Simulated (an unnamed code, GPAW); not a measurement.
# Energy-loss spectra of ScF (model structure) at finite momentum

What would EELS show for ScF (model structure) at finite q? The structure is a model built here, which may or may not match a known phase. It was built so: All Cl replaced by F and La replaced by Sc in the R-3m structure of LaCl. The cell is first relaxed with the unnamed code.

Program: GPAW 26.7.0. Level of theory: DFT, LDA, plane-wave PAW (GPAW data sets), scalar-relativistic, RPA, finite momentum transfer. Results are calculated unless marked as measured.

**1. The structure**

It takes space group R-3m (No. 166, trigonal). The conventional cell has a = 3.123 Å, b = 3.123 Å, c = 21.005 Å, α = 90.00°, β = 90.00°, γ = 120.00°. Sc has 3 F at 2.22 Å nearest. F has 3 Sc at 2.22 Å nearest. All Cl replaced by F and La replaced by Sc in the R-3m structure of LaCl. Farther neighbours and most contacts between anions are not listed.

**2. Relaxation**

Spectra hang on bond lengths, so the cell is first brought to its minimum.

This step: DFT, LDA, plane-wave PAW, default files, scalar-relativistic, relaxation (unnamed code).

input.yaml reads:

```yaml
crystal:
  lattice:
    - [1.5613778619, 0.9014619289, 7.00170356]
    - [-1.5613778619, 0.9014619289, 7.00170356]
    - [0.0, -1.8029238578, 7.00170356]
  atoms:
    - { symbol: Sc, position: [0.77899, 0.77899, 0.77899] }
    - { symbol: Sc, position: [0.22101, 0.22101, 0.22101] }
    - { symbol: F, position: [0.6157, 0.6157, 0.6157] }
    - { symbol: F, position: [0.3843, 0.3843, 0.3843] }
kpoints:
  mp_grid: { grid: [8, 8, 8] }
scf:
  occupations: { method: fermi_dirac, width: 0.05 }
hamiltonian:
  xc: lda
output:
  forces: true
  stress: true
relax:
  f_tol: 0.02
  max_steps: 50
  cell: {}
```

Launch:

```console
$ dft run input.yaml --threads 1 --pin off --max-ram 4096MiB --backend cpu --events-out ev --progress --plain --runs-dir out
```

Numbers of over 12 decimals in the logs are rounded to 6 here.

What it wrote:

```text
[...]
cell:  # Å, volume = 57.9622 Å³
    - [1.656694, 0.956493, 6.096343]
    - [-1.656694, 0.956493, 6.096343]
    - [0, -1.912986, 6.096343]
  atoms:
    - { symbol: Sc, position: [0.764621, 0.764621, 0.764621] }
    - { symbol: Sc, position: [0.235379, 0.235379, 0.235379] }
    - { symbol: F, position: [0.621979, 0.621979, 0.621979] }
    - { symbol: F, position: [0.378021, 0.378021, 0.378021] }
[key lines of the parts left out:]
SCF converged after 4 iterations
Free energy (F): -5770.077701 eV
Fermi energy:    10.452874 eV
P = ⅓ Tr σ = 0.0023 GPa (0.023 kbar)
```

Elapsed: 58 s, on 1 thread of Arm Neoverse V2, shared host; peak memory 0.36 GiB.

Relaxation path:

| step | energy less that of the first step (eV) | largest force component (eV/Å) | pressure (GPa) | volume (Å³) |
| --- | --- | --- | --- | --- |
| 1 | 0.0000 | 2.8100 | 0.41 | 59.13 |
| 2 | -0.3189 | 0.5545 | -3.02 | 62.73 |
| 3 | -0.4116 | 0.3092 | -1.81 | 61.55 |
| 4 | -0.4776 | 0.4005 | 0.35 | 60.10 |
| 5 | -0.5058 | 0.1898 | 0.59 | 58.98 |
| 6 | -0.5230 | 0.0463 | 0.60 | 57.87 |
| 7 | -0.5222 | 0.0375 | -0.33 | 58.29 |
| 8 | -0.5232 | 0.0112 | 0.03 | 58.08 |
| 9* | -0.5396 | 0.0123 | 0.42 | 58.08 |
| 10 | -0.5438 | 0.0328 | 0.50 | 57.58 |
| 11 | -0.5437 | 0.0026 | 0.09 | 57.94 |
| 12 | -0.5435 | 0.0020 | -0.01 | 58.01 |
| 13* | -0.5438 | 0.0016 | 0.00 | 58.01 |
| 14 | -0.5440 | 0.0067 | -0.03 | 57.97 |
| 15 | -0.5441 | 0.0015 | 0.01 | 57.96 |
| 16* | -0.5440 | 0.0015 | 0.00 | 57.96 |

Relaxation steps marked * repeat the geometry before them on a plane-wave basis chosen anew for their cell, so energy and pressure can jump there.

The run keeps the 12 symmetry operations that it works with, so distortions that break them were not tested.

| cell as run | before | after | change |
| --- | --- | --- | --- |
| a (Å) | 7.230 | 6.389 | -11.6 % |
| b (Å) | 7.230 | 6.389 | -11.6 % |
| c (Å) | 7.230 | 6.389 | -11.6 % |
| α (°) | 24.94 | 30.06 | +20.5 % |
| β (°) | 24.94 | 30.06 | +20.5 % |
| γ (°) | 24.94 | 30.06 | +20.5 % |
| volume (Å³/atom) | 14.78 | 14.49 | -2.0 % |

The atoms that moved most (Å, as changes of fractional coordinates times the final cell):

```
atom     dx     dy      dz  length
 Sc1  0.000  0.000  -0.263   0.263
 Sc2  0.000  0.000   0.263   0.263
  F3  0.000  0.000   0.115   0.115
  F4  0.000  0.000  -0.115   0.115
```

Final coordinates:

```
Sc F
1.0
     1.65669    0.95649    6.09634
    -1.65669    0.95649    6.09634
     0.00000   -1.91299    6.09634
Sc F
2 2
Cartesian
  0.0000 0.0000 13.9842
  0.0000 0.0000 4.3049
  0.0000 0.0000 11.3754
  0.0000 0.0000 6.9136
```

The relaxation ends with a largest force component of 0.0015 eV/Å and a pressure of 0.00 GPa.

**3. Ground state**

The self-consistent density comes first; it also tells whether there is a gap, which decides the occupations and the need for a Drude term.

This step: DFT, LDA, plane-wave PAW (GPAW data sets), scalar-relativistic, ground state (GPAW 26.7.0).

gs.py reads:

```python
from ase import Atoms
from ase.dft.bandgap import bandgap
from gpaw import GPAW, PW, FermiDirac

atoms = Atoms(['Sc', 'Sc', 'F', 'F'],
              cell=[[1.656694156109, 0.956492816995, 6.096343260800],
                    [-1.656694156109, 0.956492816995, 6.096343260800],
                    [0.000000000000, -1.912985633989, 6.096343260800]],
              scaled_positions=[[0.764621192800, 0.764621192800, 0.764621192800],
                                [0.235378807200, 0.235378807200, 0.235378807200],
                                [0.621978651500, 0.621978651500, 0.621978651500],
                                [0.378021348500, 0.378021348500, 0.378021348500]],
              pbc=[True, True, True])
atoms.calc = GPAW(mode=PW(400), xc='LDA', kpts={'size': (8, 8, 8), 'gamma': True},
                  occupations=FermiDirac(0.05), maxiter=150, txt='gs.txt')
print('energy (eV)', atoms.get_potential_energy())
print('Fermi level (eV)', atoms.calc.get_fermi_level())
print('valence electrons', atoms.calc.get_number_of_electrons())
print('gap (eV)', bandgap(atoms.calc, output=None)[0])
print('direct gap (eV)', bandgap(atoms.calc, direct=True, output=None)[0])
atoms.calc.write('gs.gpw')
```

Launch:

```console
$ OMP_NUM_THREADS=1 python gs.py
```

What it wrote:

```text
__  _  _
 | _ |_)|_||  |
 |__||  | ||/\| - 26.7.0

Versions:
  Python: 3.12.14
  ASE:    3.29.0
  Numpy:  2.5.5
  Scipy:  1.18.1
  Libxc:  7.0.0

Input parameters:
  mode=PW(ecut=400.0),
  kpts=MonkhorstPack(size=(8, 8, 8), gamma=True),
  maxiter=150,
  occupations=Occupations(name='fermi-dirac', width=0.05, fixmagmom=False),
  xc=XC(name='LDA')

Diagonalizing LCAO Hamiltonian
Converting LCAO to pw mode

       Sc

[...]
| band index |      eig [eV] | occ [0-2] |
|          0 |       -42.465 |     2.000 |
|        ... |               |           |
|          9 |       -18.814 |     2.000 |
|         10 |        -2.247 |     2.000 |
[...]
|         24 |         9.473 |     0.000 |
|         25 |        10.455 |     0.000 |

No gap
No difference between direct/indirect transitions

--- standard output ---
energy (eV) -22.918935
Fermi level (eV) 6.922361
valence electrons 36.0
gap (eV) 0.0
direct gap (eV) 0.0
[key lines of the parts left out:]
Converged in 10 steps
Free energy:     -22.939980
dipole moment: (0.000000, 0.000000, 0.000006)  # |e|*Ang
```

Read-outs, printed or worked out from the files:

| Quantity | Value |
| --- | --- |
| energy | -22.92 eV |
| Fermi energy | 6.922 eV |
| electrons | 36 |

There are states at the Fermi level within the smearing, so the occupations stay smeared.

**4. Bands for the response**

At the fixed density, many empty bands are solved on the mesh of the response, since the spectrum sums over them.

This step: DFT, LDA, plane-wave PAW (GPAW data sets), scalar-relativistic, bands at fixed density (GPAW 26.7.0).

nscf.py reads:

```python
from ase.dft.bandgap import bandgap
from gpaw import GPAW, FermiDirac

calc = GPAW('gs.gpw').fixed_density(kpts={'size': (12, 12, 12), 'gamma': True}, nbands=53, convergence={'bands': 47},
                                    occupations=FermiDirac(0.05), txt='nscf.txt')
print('gap (eV)', bandgap(calc, output=None)[0])
print('direct gap (eV)', bandgap(calc, direct=True, output=None)[0])
print('top band over the Fermi level (eV)', min(calc.get_eigenvalues(kpt=k)[46] for k in range(len(calc.get_ibz_k_points()))) - calc.get_fermi_level())
calc.write('full.gpw', mode='all')
```

Launch:

```console
$ OMP_NUM_THREADS=1 python nscf.py
```

What it wrote:

```text
Diagonalizing LCAO Hamiltonian
Converting LCAO to pw mode
convergence criteria:
- Maximum integral of absolute [eigenst]ate change: 4e-08 eV^2 / valence electron
maximum number of iterations: 150

SCF iterations
|iter     |      energy | eigst |  dens |
|iter:   1||             | +2.91 |       |
|iter:   2||             | +2.47 |       |
|iter:   3||             | +1.92 |       |
[...]
|iter:  13||             | -6.34 |       |
|iter:  14||             | -7.08 |       |
|iter:  15||             | -7.63c|       |
SCF steps: 15
  __  _  _
 | _ |_)|_||  |
 |__||  | ||/\| - 26.7.0

Versions:
  Python: 3.12.14
  ASE:    3.29.0
  Numpy:  2.5.5
  Scipy:  1.18.1
  Libxc:  7.0.0

Input parameters:
  mode=PW(ecut=400.0),
  convergence={'bands': 47},
  gpts=array([30, 30, 30]),
  kpts=MonkhorstPack(size=(12, 12, 12), gamma=True),
  maxiter=150,
  nbands=53,
  occupations=Occupations(name='fermi-dirac', width=0.05, fixmagmom=False),
  parallel={},
  xc=XC(name='LDA')

--- standard output ---
gap (eV) 0.0
direct gap (eV) 0.0
top band over the Fermi level (eV) 22.636828
```

**5. Loss at finite momentum**

At finite momentum transfer the loss function −Im 1/ε shows plasmons and single-particle transitions.

This step: DFT, LDA, plane-wave PAW (GPAW data sets), scalar-relativistic, RPA, finite momentum transfer (GPAW 26.7.0).

eels.py reads:

```python
import numpy as np
from gpaw.response.df import DielectricFunction

df = DielectricFunction('full.gpw', frequencies={'type': 'nonlinear', 'domega0': 0.03, 'omega2': 8},
                        ecut=30,
                        eta=0.2,
                        nbands=47,
                        txt='df.txt')
for i, q_c in enumerate([[0.0833333333, 0.0833333333, 0.0000000000], [0.1666666667, 0.1666666667, 0.0000000000], [0.3333333333, 0.3333333333, 0.0000000000], [0.5000000000, 0.5000000000, 0.0000000000], [0.7500000000, 0.7500000000, 0.0000000000], [1.0000000000, 1.0000000000, 0.0000000000]]):
    df.get_eels_spectrum(xc='RPA', q_c=np.array(q_c), filename=f'eels_{i}.csv')
```

Launch:

```console
$ OMP_NUM_THREADS=1 python eels.py
```

What it wrote:

```text
Using integrator: PointIntegrator
NonLinearFrequencyDescriptor(from 0.000 to 77.231 eV, 516 points)
Nonperiodic BCs:  [False False False]
Using integrator: PointIntegrator
NonLinearFrequencyDescriptor(from 0.000 to 77.231 eV, 516 points)
Nonperiodic BCs:  [False False False]
Using integrator: PointIntegrator

Calculating chi0 body with:
    Ground state adapter containing:
    Number of spins: 1
    Number of kpoints: 1728
    Number of irreducible kpoints: 189
    Number of completely occupied states: 16
    Number of partially occupied states: 19

    Linear response parametrization:
    q_c: [0.0833333333, 0.0833333333, 0.0]
    Number of frequency points: 516
    Planewave cutoff: 30.0
    Number of bands: 47
    Number of planewaves: 26
    Broadening (eta): 0.2

Integrating chi0 body.

Symmetries of q_c:
    Direct symmetries (Uq -> q): 2
    Indirect symmetries (TUq -> q): 0
In total 2 allowed symmetries.

936 groups of equivalent kpoints. 45.833333% reduction.

Integral kind: spectral function
```

Numbers from this step:

* centre of weight of the strongest loss peak in the window: 14.02 eV

The loss function −Im 1/ε(q,E) has structure finer than the step of the table below, so its rows give means over 1 eV, whole bins alone (the curve runs from 0 to 22.6 eV). Peaks (eV: height): q = 0.19 Å⁻¹ 6.7: 0.588, 13.8: 1.34; q = 0.38 Å⁻¹ 6.5: 0.582, 13.7: 1.23; q = 0.76 Å⁻¹ 5.9: 0.522, 13.6: 0.840; q = 1.15 Å⁻¹ 5.9: 0.490, 13.2: 0.574, 17.4: 0.570, 20.8: 0.516.

The momentum lies along (0.00, 0.95, 0.30); shown as far as the bands summed reach, 23 eV; sum at mesh points, not converged in k. The loss function −Im 1/ε(q,E) by energy loss; means over each step:

```csv
energy loss (eV),q = 0.19 Å⁻¹,q = 0.38 Å⁻¹,q = 0.76 Å⁻¹,q = 1.15 Å⁻¹
1,0.116,0.105,0.0751,0.0476
2,0.0941,0.0926,0.0885,0.0747
3,0.145,0.140,0.113,0.0907
4,0.200,0.186,0.150,0.122
5,0.228,0.251,0.251,0.205
6,0.403,0.407,0.465,0.424
7,0.455,0.428,0.292,0.215
8,0.299,0.285,0.229,0.171
9,0.295,0.262,0.197,0.176
10,0.313,0.290,0.253,0.211
11,0.432,0.407,0.358,0.301
12,0.615,0.580,0.502,0.412
13,0.982,0.958,0.762,0.546
14,1.24,1.13,0.764,0.515
15,0.891,0.888,0.727,0.503
16,0.717,0.724,0.696,0.551
17,0.666,0.673,0.676,0.542
18,0.532,0.558,0.606,0.541
19,0.488,0.499,0.515,0.472
20,0.482,0.488,0.488,0.448
21,0.464,0.461,0.470,0.489
22,0.428,0.403,0.386,0.406
```

**6. Loss with ALDA**

The adiabatic LDA kernel adds short-range exchange and correlation to the response; in crystals it binds no excitons.

This step: DFT, LDA, plane-wave PAW (GPAW data sets), scalar-relativistic, linear-response TDDFT with the ALDA kernel, finite momentum transfer (GPAW 26.7.0).

eels.py reads:

```python
import numpy as np
from gpaw.response.df import DielectricFunction

df = DielectricFunction('full.gpw', frequencies={'type': 'nonlinear', 'domega0': 0.03, 'omega2': 8},
                        ecut=30,
                        eta=0.2,
                        nbands=47,
                        txt='df.txt')
for i, q_c in enumerate([[0.0000000000, 0.2500000000, 0.0000000000], [0.0000000000, 0.5000000000, 0.0000000000]]):
    df.get_eels_spectrum(xc='ALDA', q_c=np.array(q_c), filename=f'eels_{i}.csv')
```

Launch:

```console
$ OMP_NUM_THREADS=1 python eels.py
```

What it wrote:

```text
Using integrator: PointIntegrator
NonLinearFrequencyDescriptor(from 0.000 to 77.231 eV, 516 points)
Nonperiodic BCs:  [False False False]
Using integrator: PointIntegrator
NonLinearFrequencyDescriptor(from 0.000 to 77.231 eV, 516 points)
Nonperiodic BCs:  [False False False]
Using integrator: PointIntegrator

Calculating chi0 body with:
    Ground state adapter containing:
    Number of spins: 1
    Number of kpoints: 1728
    Number of irreducible kpoints: 189
    Number of completely occupied states: 16
    Number of partially occupied states: 19

    Linear response parametrization:
    q_c: [0.0, 0.25, 0.0]
    Number of frequency points: 516
    Planewave cutoff: 30.0
    Number of bands: 47
    Number of planewaves: 23
    Broadening (eta): 0.2

Integrating chi0 body.

Symmetries of q_c:
    Direct symmetries (Uq -> q): 2
    Indirect symmetries (TUq -> q): 0
In total 2 allowed symmetries.

936 groups of equivalent kpoints. 45.833333% reduction.

Integral kind: spectral function
```

Numbers from this step:

* centre of weight of the strongest loss peak in the window: 14.04 eV

The momentum lies along (-0.86, 0.49, 0.15); shown as far as the bands summed reach, 23 eV; sum at mesh points, not converged in k. The loss function −Im 1/ε(q,E) by energy loss; read off at these points:

```csv
energy loss (eV),q = 0.55 Å⁻¹,q = 1.11 Å⁻¹
0.00,0,0
0.50,0.0516,0.0573
1.00,0.118,0.0625
1.50,0.0771,0.0655
2.00,0.0815,0.0844
2.50,0.106,0.0880
3.00,0.131,0.0952
3.50,0.168,0.120
4.00,0.172,0.121
4.50,0.204,0.133
5.00,0.268,0.197
5.50,0.371,0.421
5.71,0.416,0.494
6.00,0.449,0.445
6.33,0.475,0.331
6.50,0.463,0.281
7.00,0.322,0.199
7.50,0.272,0.199
8.00,0.299,0.226
8.50,0.214,0.191
9.00,0.247,0.204
9.50,0.280,0.216
10.00,0.252,0.222
10.50,0.324,0.263
11.00,0.394,0.316
11.50,0.434,0.365
12.00,0.551,0.493
12.50,0.689,0.581
13.00,0.979,0.775
13.50,1.18,0.790
13.69,1.22,0.806
13.77,1.20,0.807
14.00,1.11,0.734
14.50,0.898,0.599
15.00,0.815,0.590
15.50,0.816,0.631
16.00,0.630,0.607
16.50,0.641,0.592
17.00,0.638,0.595
17.50,0.578,0.595
18.00,0.539,0.541
18.50,0.500,0.548
19.00,0.474,0.497
19.50,0.468,0.483
20.00,0.453,0.467
20.50,0.455,0.473
21.00,0.435,0.461
21.50,0.396,0.423
22.00,0.377,0.421
22.50,0.344,0.409
```

**7. Outcome**

* centre of weight of the strongest loss peak in the window (loss at finite momentum, q = 0.19 per Å): 14.0 eV
* centre of weight of the strongest loss peak in the window (loss with ALDA, q = 0.55 per Å): 14.0 eV

At q = 0.19 Å⁻¹ the loss function has distinct maxima near 1.0 eV, 6.6 eV and 13.8 eV. Heights and fine structure depend on the k-mesh and the broadening typed. The window ends at 23 eV, and stronger loss can lie above it. 

[Machine, clock and banner lines and Python warnings are left out of the logs.]

[Logs are printed without paths, hosts, clocks, repeated set-up lines and the standing remarks that a program may print on its own settings, such as how far it seeks lower states.]

[Hosts, paths, dates, database ids (printed as entryN), source tags and the programs' standing remarks are cut or masked in the printed files.]
